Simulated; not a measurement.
**LiBr (Fm-3m): phonon inputs changed**

Aim: a phonon run on LiBr (Fm-3m) at the usual settings, then tests of other inputs against it.

Method: DFT LDA, scalar-relativistic, plane waves, PAW; PAW set soft_1.

**1. Starting point**

Symmetry: Fm-3m, No. 225, cubic system. The conventional cell has a = 5.310 Å, b = 5.310 Å, c = 5.310 Å, α = 90.00°, β = 90.00°, γ = 90.00°. Nearest to Li lie 6 Br at 2.66 Å. Nearest to Br lie 6 Li at 2.66 Å. Farther neighbours and most contacts between anions are not listed.

Coordinates:

```cif
data_structure
_symmetry_space_group_name_H-M 'P 1'
_symmetry_Int_Tables_number 1
_cell_length_a 3.7548
_cell_length_b 3.7548
_cell_length_c 3.7548
_cell_angle_alpha 60.000
_cell_angle_beta 60.000
_cell_angle_gamma 60.000
_cell_volume 37.43
loop_
_atom_site_label
_atom_site_type_symbol
_atom_site_fract_x
_atom_site_fract_y
_atom_site_fract_z
_atom_site_occupancy
Li1 Li 0.00000 0.00000 0.00000 1
Br2 Br 0.50000 0.50000 0.50000 1
```

**2. Modes at Γ**

The cell comes from relaxations at this level that are not shown. The zone centre comes first: it holds the modes that light can see, as far as symmetry allows. The response to a homogeneous field gives the Born charges and the dielectric tensor, and its change with displacement the Raman tensors.

The input, input.yaml:

```yaml
crystal:
  lattice:
    - [0.0, 2.6550638013, 2.6550638013]
    - [2.6550638013, 0.0, 2.6550638013]
    - [2.6550638013, 2.6550638013, 0.0]
  atoms:
    - { symbol: Li, position: [0.0, 0.0, 0.0] }
    - { symbol: Br, position: [0.5, 0.5, 0.5] }
kpoints:
  mp_grid: { grid: [8, 8, 8] }
hamiltonian:
  xc: lda
  pseudopotentials: { kind: paw, paw: { folder: soft_1 }, xc_functional: pbe }
scf:
  occupations: { method: fixed }
output:
  eigenvalues: true
phonons:
  method: dfpt
  dielectric: true
  rigid_motions: translations
  raman: true
```

On the command line:

```console
> dft run input.yaml --threads 4 --pin off --max-ram 10240MiB --backend cpu --events-out ev --progress --plain --runs-dir out
```

Numbers of over 12 decimals in the logs are rounded to 6 here.

The program printed:

```text
Engine: dft, aarch64-unknown-linux-gnu
Pseudopotentials: kind: paw
Pseudopotential: Li, paw, valence charge 3, recommended cutoff 420 eV (normal), soft_1/Li.paw
Pseudopotential: Br, paw, valence charge 7, recommended cutoff 420 eV (normal), soft_1/Br.paw
Functional definition: SPW92
  exchange = slater_x
  correlation = pw_c
Crystal: 2 atoms, lattice volume = 37.433 Å³
Basis set: ecut = 420 eV, 725 PW (Γ), exchange–correlation on 54×54×54 points (8 copies of the dense FFT grid, shifted against one another)
Bands: 9, of which v1, the nominal top of the filled ones, is band 5 counted from 1 (4 counted from 0)
Symmetry: 48 space group operations
k-points: 59 of 512 (irreducible under 8 space group operations, time reversal used)
Non-local potential: Li, projectors of the file, l = 0: 3, l = 1: 2, l = 2: 1
Non-local potential: Br, projectors of the file, l = 0: 2, l = 1: 2, l = 2: 2
PAW form: soft (Blöchl's): semilocal exchange-correlation on the pseudo side does not see the compensation charge
PAW frozen core: Br, regenerated for the run's functional, and the local potential with it (the file was generated under x = pbe(κ = 0.804, μ = 0.219515), c = pbe(β = 0.066725))
PAW one-centre angular grid: Li, 110 points (default); XC on 64 Gauss nodes
PAW one-centre angular grid: Br, 110 points (default); XC on 64 Gauss nodes
Initial density: superposition of atomic densities (chi_scale 0.1, normalization cell, long waves kept (reshape's long-wave potential 0.00 eV rms))
Initial wavefunctions: pseudopotential atomic-orbital guess
Functional: x = slater, c = lda
SCF iter   1: F=—  HF=-2898.727526 eV  |F-HF|=—  |Δ(HF+E_count)|=         —  Δρ=2.33e-2  dr2=1.66e-1  ethr=3.10e-3  ⟨swp⟩=4.0  Hψ=2876  notcnv=0  defer=81
preconditioner: auto → none  [insulator: Δε(μ)=4.939 eV  Ē_g=13.088 eV  n_scr=8 (ndim 8)  ℏωp=17.2 eV  f_vac=0.000  ε∞_Penn≈2.7]
SCF iter   2: F=—  HF=-2898.694493 eV  |F-HF|=—  |Δ(HF+E_count)|=   3.30e-2  Δρ=1.10e-2  dr2=3.23e-2  ethr=1.66e-3  ⟨swp⟩=2.0  Hψ=1106  notcnv=0  defer=107
SCF iter   3: F=—  HF=-2898.688789 eV  |F-HF|=—  |Δ(HF+E_count)|=   5.70e-3  Δρ=1.64e-3  dr2=1.12e-3  ethr=3.23e-4  ⟨swp⟩=3.0  Hψ=937  notcnv=0  defer=111
SCF iter   4: F=—  HF=-2898.688462 eV  |F-HF|=—  |Δ(HF+E_count)|=   3.27e-4  Δρ=1.94e-4  dr2=1.06e-5  ethr=1.12e-5  ⟨swp⟩=2.3  Hψ=852  notcnv=0  defer=113
SCF iter   5: F=—  HF=-2898.688472 eV  |F-HF|=—  |Δ(HF+E_count)|=   1.00e-5  Δρ=1.59e-5  dr2=6.00e-8  ethr=1.06e-7  ⟨swp⟩=2.4  Hψ=759  notcnv=0  defer=71
SCF iter   6: F=—  HF=-2898.688471 eV  |F-HF|=—  |Δ(HF+E_count)|=   8.88e-7  Δρ=1.57e-6  dr2=3.81e-10  ethr=6.00e-10  ⟨swp⟩=2.2  Hψ=761  notcnv=0  defer=2
SCF iter   7: F=-2898.688471 eV  HF=-2898.688471 eV  |F-HF|=2.27e-12  |Δ(HF+E_count)|=  6.82e-11  Δρ=1.59e-7  dr2=3.08e-12  ethr=1.00e-12  ⟨swp⟩=8.0  Hψ=3232  notcnv=0
SCF 1 converged in 7 iterations: F = -2898.688471 eV  dr2 = 3.08e-12
  greatest PAW one-centre occupation: 1.000 electrons in one spin orbital (limit 2), on the Li atom at site 0 (counted from 0), in its partial waves of l = 0
DFPT response loops at Γ: preconditioner auto → none (the input reference at scf.mixing.eps_inf says where Resta's filter doesn't serve); β = 0.50; Broyden in place of MSR1
── the response to a field inside a basis, on 10×10×10 k-points: an SCF that follows is theirs, and a resumed run solves both again ──
Bands: 6, of which v1, the nominal top of the filled ones, is band 5 counted from 1 (4 counted from 0)
k-points: 110 of 1000 (irreducible under 12 space group operations)
Initial density: handed on by an earlier stage of this run
Initial wavefunctions: pseudopotential atomic-orbital guess (no wavefunctions were taken with the density)
Eigensolver: Dense (110 Hₖ)
SCF iter   1: F=—  HF=-2898.688412 eV  |F-HF|=—  |Δ(HF+E_count)|=         —  Δρ=5.52e-5  dr2=2.09e-7  ethr=1.00e-1
preconditioner: auto → none  [insulator: Δε(μ)=5.262 eV  Ē_g=11.265 eV  n_scr=8 (ndim 8)  ℏωp=17.2 eV  f_vac=0.001  ε∞_Penn≈3.3]
SCF iter   2: F=—  HF=-2898.688412 eV  |F-HF|=—  |Δ(HF+E_count)|=   2.80e-7  Δρ=2.78e-5  dr2=5.19e-8  ethr=2.09e-9
SCF iter   3: F=—  HF=-2898.688412 eV  |F-HF|=—  |Δ(HF+E_count)|=   9.68e-8  Δρ=8.97e-7  dr2=4.34e-10  ethr=5.19e-10
SCF iter   4: F=-2898.688412 eV  HF=-2898.688412 eV  |F-HF|=4.55e-13  |Δ(HF+E_count)|=  1.54e-10  Δρ=1.56e-7  dr2=6.12e-12  ethr=4.34e-12
SCF 1 converged in 4 iterations: F = -2898.688412 eV  dr2 = 6.12e-12
DFPT response loops at Γ: mixed as the last ones told, above
DFPT response loops at Γ: mixed as the last ones told, above
SCF converged after 7 iterations
Free energy (F): -2898.688471 eV
Harris-Foulkes:  -2898.688471 eV  (|F-HF|=2.27e-12)
Internal energy: -2898.688471 eV  (E = F + TS)
E sigma→0 (E₀):  -2898.688471 eV
Fermi energy:    2.781555 eV
--- Per-component energies (eV) ---
  E_band       = -94.624582
  E_kinetic    = 149.986774
  E_local      = -281.105399  (includes V_loc(G=0)·N_el)
  E_nonlocal   = 33.946817
  E_hartree    = 73.960272
  E_xc         = -205.089337
  E_vxc        = -122.941109  (∫ρ·V_xc dr)
  E_paw        = -2247.983353  (= ΣΔE_a)
  E_vpaw       = -22.432467  (= ΣTr[D̂ρ^β])
  E_aug_tail   = 0.000250  (compensation charges beyond the density's cutoff)
  E_ewald      = -422.611007
  E_core_change = 0.206511  (= ΣΔE_core)
  E_smearing   = -0.000000  (= −TS)
  E_closure    = 0.000000  (closes the sum)
  Σ components = -2898.688471   (vs F -2898.688471, Δ=0.00e0)
--- Band table (eV; the first three rows and the last of 59) ---
  k-point 0: bands = ["-40.4085", "-11.1082", "2.7816", "2.7816", "2.7816", "7.9311", "13.2422", "13.2422", "13.2422"]
  k-point 1: bands = ["-40.4082", "-11.0279", "2.0839", "2.7299", "2.7299", "8.4763", "12.5035", "13.0881", "13.0881"]
  k-point 2: bands = ["-40.4074", "-10.8222", "0.7980", "2.6139", "2.6139", "8.7717", "11.8804", "11.8804", "12.7936"]
  k-point 58: bands = ["-40.4056", "-10.2430", "0.1726", "0.1726", "1.4109", "11.0265", "11.3030", "12.3564", "12.3564"]
--- Phonons (Γ-DFPT): 2 representative perturbations + reference, on 59 of 512 k-points (Σ response iterations 7) ---
  k mesh reduced under 8 symmetry operations, with k and −k counted as one. Each operation leaves every solved perturbation unchanged. A smaller set is not considered because the run solves the response to a homogeneous field
  ASR residual: 2.626e-5 → 0.000e0 eV/Å²; symmetrization residual: 1.335e-7 eV/Å²
  ASR residual per site (eV/Å²): 2.60e-5 2.63e-5
  Γ frequencies (cm⁻¹): 0.00 0.00 0.00 195.91 195.91 195.91
  ε∞ (high-frequency dielectric tensor):
        3.689810     0.000000     0.000000
        0.000000     3.689810     0.000000
        0.000000     0.000000     3.689810
  ε⁰ (static dielectric tensor: ions relaxed, cell fixed):
       11.569577     0.000000     0.000000
        0.000000    11.569577     0.000000
        0.000000     0.000000    11.569577
  ε⁰ − ε∞ (ionic part):
        7.879767     0.000000     0.000000
        0.000000     7.879767     0.000000
        0.000000     0.000000     7.879767
  softest optical mode at Γ: 195.91 cm⁻¹; the repairs (sum rule, projections) moved no ω² at Γ by more than (1.02 cm⁻¹)²
  Born effective charges Z* (e; rows j = field, columns β = displacement):
    site 0:
         1.21206    0.00000   -0.00000
        -0.00000    1.21206    0.00000
         0.00000    0.00000    1.21206
    site 1:
        -1.21206   -0.00000    0.00000
         0.00000   -1.21206   -0.00000
        -0.00000   -0.00000   -1.21206
  Z* charge neutrality: 2.834e-4 e pre-enforcement
  solved inside a basis spanned on kpoints, on 10×10×10 k-points: ε∞ is read to err by 8.3e-3, Z* by 7.6e-3 e (field_mesh: kpoints solves on kpoints); Z* is corrected for what the basis lacks
  Raman tensors (in the event stream and the table raman_tensors.tsv): an entry may err by 1.1e-4 Å², one of the second-order susceptibility by 1.5e-20 pm/V (basis, points and sum rule); their sum over the sites missed zero by 5.294e-22 Å² ahead of its enforcement
  optical modes at Γ without the LO–TO term, one row a degenerate level:
      ω (cm⁻¹)  modes    IR ((D/Å)²/amu)  static Raman (Å⁴/amu)  depolarisation
        195.91      3            15.9238                 0.0000               —
  optical modes at Γ + LO–TO along q̂ = [1.0000, 0.0000, 0.0000]:
      ω (cm⁻¹)  modes    IR ((D/Å)²/amu)  static Raman (Å⁴/amu)  depolarisation
        195.91      2            10.6158                 0.0000               —
        346.91      1             5.3079                 0.0000               —
  optical modes at Γ + LO–TO along q̂ = [0.0000, 1.0000, 0.0000]:
      ω (cm⁻¹)  modes    IR ((D/Å)²/amu)  static Raman (Å⁴/amu)  depolarisation
        195.91      2            10.6158                 0.0000               —
        346.91      1             5.3079                 0.0000               —
  optical modes at Γ + LO–TO along q̂ = [0.0000, 0.0000, 1.0000]:
      ω (cm⁻¹)  modes    IR ((D/Å)²/amu)  static Raman (Å⁴/amu)  depolarisation
        195.91      2            10.6158                 0.0000               —
        346.91      1             5.3079                 0.0000               —
```

Elapsed: 32 s, on 4 threads of Arm Neoverse V1, shared host; peak memory 0.58 GiB; 2 min of CPU time.

This step gave:

```yaml
gap_on_the_k_mesh: 5.150 eV
volume_per_atom: 18.72 Å³
sum_rule_residual_before_enforcement: 2.63e-5 eV/Å²
miss_of_the_charge_sum_rule: 2.83e-4 e
estimated_error_of_the_dielectric_tensor: 0.008316
estimated_error_of_the_born_charges: 0.007572 e
point_group: m-3m
highest_optical_mode_at_the_zone_centre_no_lo_to_term: 195.9 cm⁻¹
lowest_optical_zone_centre_mode: 195.9 cm⁻¹
mean_high_frequency_dielectric_constant: 3.690
largest_born_charge_third_of_the_trace: 1.212 e
mean_static_dielectric_constant: 11.57
top_of_the_zone_centre_spectrum_with_the_field: 346.9 cm⁻¹
```

Without the LO-TO term. Patterns of degenerate modes are one choice out of their space. The modes at Γ (shares of kinetic energy by element, %):

```csv
mode,frequency (cm⁻¹),symmetry,Li %,Br %
1,0.0,acoustic,8,92
2,0.0,acoustic,8,92
3,0.0,acoustic,8,92
4,195.9,T1u,92,8
5,195.9,T1u,92,8
6,195.9,T1u,92,8
```

Displacements in mode 4 (195.9 cm⁻¹), the largest set to 1:
```
Li1  0.00  0.00  1.00
Br2  0.00  0.00 -0.09
```

Before it was imposed, the acoustic sum rule was missed by 2.6e-5 eV/Å² and the charge sum rule by 2.8e-4 e. Small misses are needed for a sound result but don't prove that mesh and cutoff are converged. The lowest optical mode is real, 196 cm⁻¹.

**3. The dispersion**

Stability and thermal properties need the whole zone. Linear response on a 4×4×4 q mesh gives force constants as far as a supercell of that size would, and the tensors from the zone-centre run are typed in so that the long-range dipole term is interpolated apart.

input.yaml, the sections that differ from step 2:

```yaml
phonons:
  method: dfpt
  qmesh: [4, 4, 4]
  temperatures: { t_max: 1000, t_step: 50 }
  qpath:
    path:
      - [[0.0, 0.0, 0.0], [0.5, 0.0, 0.5], [0.625, 0.25, 0.625]]
      - [[0.375, 0.375, 0.75], [0.0, 0.0, 0.0], [0.5, 0.5, 0.5], [0.5, 0.25, 0.75], [0.5, 0.0, 0.5]]
    npoints: 10
  non_analytic_term:
    high_frequency_dielectric_tensor: [[3.6898, 0.0, 0.0], [0.0, 3.6898, 0.0], [0.0, 0.0, 3.6898]]
    born_effective_charges:
      - { species: Li, tensor: [[1.2121, 0.0, 0.0], [0.0, 1.2121, 0.0], [0.0, 0.0, 1.2121]] }
      - { species: Br, tensor: [[-1.2121, 0.0, 0.0], [0.0, -1.2121, 0.0], [0.0, 0.0, -1.2121]] }
    source: "zone-centre run at this cell"
# crystal, kpoints, hamiltonian, scf, output: as in step 2
```

The program printed:

```text
[...]
Crystal: 2 atoms, lattice volume = 37.433 Å³
Basis set: ecut = 420 eV, 725 PW (Γ), exchange–correlation on 54×54×54 points (8 copies of the dense FFT grid, shifted against one another)
Bands: 9, of which v1, the nominal top of the filled ones, is band 5 counted from 1 (4 counted from 0)
Symmetry: 48 space group operations
k-points: 29 of 512
[...]
SCF iter   1: F=—  HF=-2898.727515 eV  |F-HF|=—  |Δ(HF+E_count)|=         —  Δρ=2.33e-2  dr2=1.66e-1  ethr=3.10e-3  ⟨swp⟩=4.0  Hψ=1416  notcnv=0  defer=34
[...]
SCF iter   7: F=-2898.688471 eV  HF=-2898.688471 eV  |F-HF|=4.55e-13  |Δ(HF+E_count)|=  7.64e-11  Δρ=1.60e-7  dr2=3.05e-12  ethr=1.00e-12  ⟨swp⟩=7.9  Hψ=1568  notcnv=0
SCF 1 converged in 7 iterations: F = -2898.688471 eV  dr2 = 3.05e-12
[...]
NSCF: frozen V_eff on 29 k-points
[...]
DFPT response loops at q = (0, 0, 0) (fractional): preconditioner auto → none (the input reference at scf.mixing.eps_inf says where Resta's filter doesn't serve); β = 0.50; Broyden in place of MSR1
[...]
SCF converged after 7 iterations
Free energy (F): -2898.688471 eV
[...]
Internal energy: -2898.688471 eV  (E = F + TS)
E sigma→0 (E₀):  -2898.688471 eV
Fermi energy:    2.781555 eV
[...]
--- Band table (eV; the first three rows and the last of 29) ---
[...]
--- Phonons (Γ-DFPT): 2 representative perturbations + reference (Σ response iterations 7) ---
  ASR residual: 3.029e-5 → 0.000e0 eV/Å²; symmetrization residual: 9.717e-8 eV/Å²
  ASR residual per site (eV/Å²): 2.60e-5 3.03e-5
  Γ frequencies (cm⁻¹): 0.00 0.00 0.00 195.91 195.91 195.91
--- Phonons (arbitrary-q DFPT): 8 irreducible q on the 4×4×4 mesh ---
  q = [0.0000, 0.0000, 0.0000] (star 1, of the zone-centre solve; hermiticity 2.16e-7, symmetrization 1.78e-12): -0.00 0.00 0.00 195.91 195.91 195.91
  q = [0.0000, 0.0000, 0.2500] (star 8, 2 solved perturbations on 288 of 512 k-point pairs; hermiticity 6.75e-8, symmetrization 2.36e-13): 56.20 56.20 95.68 204.83 204.83 359.84
[...]
q = [0.0000, 0.2500, 0.2500] (star 6, 4 solved perturbations in 528 linear systems a pass and spin channel, the states on 164 of 512 k-point pairs; hermiticity 1.80e-7, symmetrization 6.69e-14): 60.96 60.96 105.23 202.99 202.99 288.39
[...]
sum rule: each row above includes the acoustic sum rule's correction from the zone centre's row sums; it moved no ω² by more than (1.01 cm⁻¹)²
  mesh force constants: q→R imaginary residual 2.21e-18; ASR residual 3.029e-5 → 0.000e0 eV/Å²; symmetrization residual 1.110e-15 eV/Å²
  interpolated dispersion: 63 rows × 6 modes
  density of states and harmonic sums: on the 20×20×20 q-mesh, interpolated from the force constants of a 4×4×4 supercell (with the dipole–dipole term of supplied tensors)
  largest difference from the sums on the solved wave vectors: F 1.21e-2 eV, S 1.61e-5 and C_V 3.99e-6 eV/K
  zero-point energy: 0.061524 eV/cell   skipped modes (ω ≤ 0): 3   left out of the sums: 6.25e-5 of the cell's modes: C_V's classical limit lies that fraction below 3 k_B per atom; for a crystal, a wire or a layer, F and S can be off by more, and a phonons.interpolated_qmesh denser along its periods is the remedy for the sampling
```

Elapsed: 40 s, on 4 threads; peak memory 0.61 GiB.

This step gave:

```
sum-rule residual before enforcement                       : 3.03e-5 eV/Å²
lowest frequency on the path                               : 0 cm⁻¹
highest frequency on the path or at a solved wavevector    : 373.8 cm⁻¹
mean frequency                                             : 165.4 cm⁻¹
Debye temperature (second moment)                          : 344 K
logarithmic mean frequency                                 : 143.8 cm⁻¹
lowest mode on the q mesh (acoustic modes at Γ apart)      : 56.2 cm⁻¹
zero-point energy per atom                                 : 30.76 meV
heat capacity at 300 K                                     : 23.41 J/(mol atoms K)
vibrational entropy at 300 K                               : 34.99 J/(mol atoms K)
edges of the widest gap between branches, on path and mesh : 130.8, 194.4 cm⁻¹
```

Frequencies (cm⁻¹) solved at each irreducible wavevector; negative means imaginary. Frequencies by wavevector, by row:

```csv
q in reciprocal lattice units,star,mode 1,mode 2,mode 3,mode 4,mode 5,mode 6
0 0 0,1,0,0,0,195.9,195.9,195.9
0 0 0.25,8,56.2,56.2,95.7,204.8,204.8,359.8
0 0 -0.5,4,76.7,76.7,130.8,214.5,214.5,373.8
0 0.25 0.25,6,61,61,105.2,203,203,288.4
0 0.25 -0.5,24,80.3,98.3,116.2,208.4,216.2,283.9
0 0.25 -0.25,12,77.8,88.6,118.2,210.4,212.4,317.6
0 -0.5 -0.5,3,78.1,78.1,114.8,205,205,221.4
0.25 -0.5 -0.25,6,100.7,102.5,102.5,216.1,216.1,248.4
```

Symmetry leaves 8 wavevectors to solve. The lowest mode among them, the acoustic zeros apart, lies at q = (0, 0, 0.25) and is real, 56.2 cm⁻¹.

**4. Test: Raman by displacements**

The change under test: Raman by displacements. Against the base run the input also has its own field response in place of the typed tensors and a cap on SCF iterations.

This step: DFT LDA, scalar-relativistic, plane waves, PAW.

input.yaml, the sections that differ from step 3:

```yaml
scf:
  occupations: { method: fixed }
  max_iter: 100
phonons:
  method: fd
  dielectric: true
  rigid_motions: translations
  supercell: [1, 1, 1]
  raman: true
# crystal, kpoints, hamiltonian, output: as in step 3
```

The program printed:

```text
Error: invalid value for `phonons.raman`: set with method: fd — Raman tensors are formed of the response to a field inside a basis, which finite displacements do not solve; remove raman or use method: dfpt
```

It took 0.03 s on 4 threads; peak memory 0.032 GiB.

The input was rejected at the start.

The program's message: “Error: invalid value for `phonons.raman`: set with method: fd — Raman tensors are formed of the response to a field inside a basis, which finite displacements do not solve; remove raman or use method: …”

The fault put into the input: Raman tensors asked of finite displacements.

(Part 1 of 2 ends here.)

[Logs are printed without paths, hosts, clocks, repeated set-up lines and the standing remarks that a program may print on its own settings, such as how far it seeks lower states.]

[Hosts, paths, dates, database ids (printed as entryN), source tags and the programs' standing remarks are cut or masked in the printed files.]
